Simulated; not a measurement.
# As (R-3m, 2 atoms in the cell): optical mode 1 Eg against strain, fitted and tested on a withheld row

The database entry behind the starting cell differs from later determinations by our own check (old inner coordinate), so it need not match the best structure at ambient conditions.

System: As (R-3m, 2 atoms in the cell), 2 As in the cell. From the study “As (R-3m, 2 atoms in the cell): modes against uniaxial strain along c”.

Method: DFT PBEsol, scalar-relativistic, plane waves, PAW; PAW set soft_1. Settings shared by all rows: cutoff 420 eV, 15×15×15 k-mesh. These are harmonic frequencies at zero temperature: anharmonic shifts, linewidths and thermal expansion are left out. The PAW files were made for PBE; the program adapts parts of them to the functional of the run, but their partial waves stay those of PBE, an approximation that was not tested in this session. Only the zone centre was solved, so an instability at another wavevector cannot show here.

Optical modes are counted from below at rest and tracked from member to member by their patterns, and modes that stay within 0.3 cm⁻¹ of each other stand once; labels, where given, are those at rest; the edges not held and the atoms are relaxed in each cell; all runs use 15×15×15 k points and Methfessel-Paxton smearing of 0.2 eV.

The table, with one value held back:

```tsv
strain (%)	optical mode 1 Eg (cm⁻¹)
-4	140.71
-3	148.71
-2	155.00
-1	?
0	164.94
1	168.92
2	172.40
3	175.50
4	178.40
```

Choose a law, fit it, and give the withheld optical mode 1 Eg (strain = -1 %).

**Law.** A mode that keeps its pattern shifts smoothly with strain, linearly at first; a cubic holds the slope and its change. In symbols, ω = c0 + c1 x + c2 x² + c3 x³, x in %, with optical mode 1 Eg in cm⁻¹.

**Fit.** Least squares on 8 rows gives c0 = 165.044, c1 = 4.196, c2 = -0.33896 and c3 = 0.031938.

```tsv
strain (%)	computed	fit	computed − fit
-4	140.71	140.793	-0.083
-3	148.71	148.543	0.167
-2	155.00	155.041	-0.041
0	164.94	165.044	-0.104
1	168.92	168.933	-0.013
2	172.40	172.336	0.064
3	175.50	175.444	0.056
4	178.40	178.449	-0.049
```

At zero strain the mode shifts by 4.2 cm⁻¹, or 2.54 %, for each percent of strain.

**Prediction.** At strain = -1 % the law predicts 160.477 cm⁻¹. The computed value is 160.28 cm⁻¹, 0.197 below the prediction (0.1 % of it). The row lies between fitted rows, so this is an interpolation. The miss is 2.3 times the rms residual of the fit, 0.084.

Wall times in the study that this comes from, which may hold more runs than are used here (PBEsol, As, 2 atoms, k-mesh 15×15×15, cutoff 420 eV), all on 4 threads of Intel Xeon at 2.50GHz (Skylake/Cascade Lake), shared host:

| run | runs | wall time |
| --- | --- | --- |
| cell relaxation | 10 | 24 s to 1.9 min each |
| DFPT phonons | 9 | 1.9 to 2.3 min each |

[Logs are printed without paths, hosts, clocks, repeated set-up lines and the standing remarks that a program may print on its own settings, such as how far it seeks lower states.]

[Hosts, paths, dates, database ids (printed as entryN), source tags and the programs' standing remarks are cut or masked in the printed files.]
